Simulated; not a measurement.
## Ti (P6_3/mmc, 2 atoms in the cell): energy less the reference against volume, fitted and tested on a withheld row

System: Ti (P6_3/mmc, 2 atoms in the cell), 2 Ti in the cell. From the study “Phonons of Ti (P6_3/mmc, 2 atoms in the cell) against volume”.

Method: DFT LDA, scalar-relativistic, plane waves, PAW; PAW set soft_1. Settings shared by all rows: cutoff 420 eV. The PAW files were made for PBE; the program adapts parts of them to the functional of the run, but their partial waves stay those of PBE, an approximation that was not tested in this session. Only the zone centre was solved, so an instability at another wavevector cannot show here.

Each row is one cell with its response, relaxed at fixed volume as far as symmetry leaves anything free; energies are extrapolated to zero smearing, and E0 is that at rest; shape and atoms are relaxed in each cell where symmetry leaves them free; all runs use 18×18×12 k points and Methfessel-Paxton smearing of 0.2 eV.

The table, with one value held back:

```csv
volume (Å³/atom),energy less the reference (meV/atom)
14.489,74.81
14.811,46.43
15.133,?
15.455,10.96
15.777,2.68
15.938,0.67
16.099,0.00
16.421,2.44
16.743,9.57
17.065,20.98
```

Fit the rows given and predict the energy less the reference at volume = 15.133 Å³/atom.

**Law.** Energy against volume follows the Birch–Murnaghan form, which is a polynomial in the Eulerian strain: third order, a cubic in t = (V/15.938)^(−2/3) − 1. In symbols, E = c0 + c1 t + c2 t² + c3 t³, with energy less the reference in meV/atom.

**Fit.** Least squares on 9 rows gives c0 = 0.67307, c1 = 197.719, c2 = 14493.2 and c3 = -4299.67.

```csv
volume (Å³/atom),t,computed,fit,computed − fit
14.489,0.065607,74.81,74.813,-0.003
14.811,0.050106,46.43,46.425,0.005
15.455,0.020728,10.96,10.960,0.000
15.777,0.0067916,2.68,2.683,-0.003
15.938,0,0.67,0.673,-0.003
16.099,-0.0066782,0.00,0.000,0.000
16.421,-0.019706,2.44,2.438,0.002
16.743,-0.032316,9.57,9.564,0.006
17.065,-0.044527,20.98,20.984,-0.004
```

The slope vanishes at t = -0.006801, so the minimum lies at V = 15.938 × (1 + t)^(−3/2) = 16.1 Å³/atom. There B = V d²E/dV² = (4/9)(1 + t)² (d²E/dt²) / V = 127 GPa.

**Prediction.** At volume = 15.133 Å³/atom, t = 0.035156, so the law predicts 25.350 meV/atom. The computed value is 25.35 meV/atom, within one unit of its last digit of the prediction. The row lies between fitted rows, so this is an interpolation. The miss is of the size of the rounding of the printed values.

Wall times in the study that this comes from, which may hold more runs than are used here (LDA, Ti, 2 atoms, cutoff 420 eV), all on 4 threads of Intel Xeon Platinum 8581C at 2.10GHz (Emerald Rapids), shared host:

| run | k-mesh | runs | wall time |
| --- | --- | --- | --- |
| cell relaxation | 9×9×4 | 1 | 2.7 s |
| cell relaxation | 18×18×10 | 1 | 6 s |
| cell relaxation | 18×18×12 | 10 | 3 to 6.5 s each |
| DFPT phonons | 18×18×12 | 10 | 15 to 23 s each |

[Logs are printed without paths, hosts, clocks, repeated set-up lines and the standing remarks that a program may print on its own settings, such as how far it seeks lower states.]

[Hosts, paths, dates, database ids (printed as entryN), source tags and the programs' standing remarks are cut or masked in the printed files.]
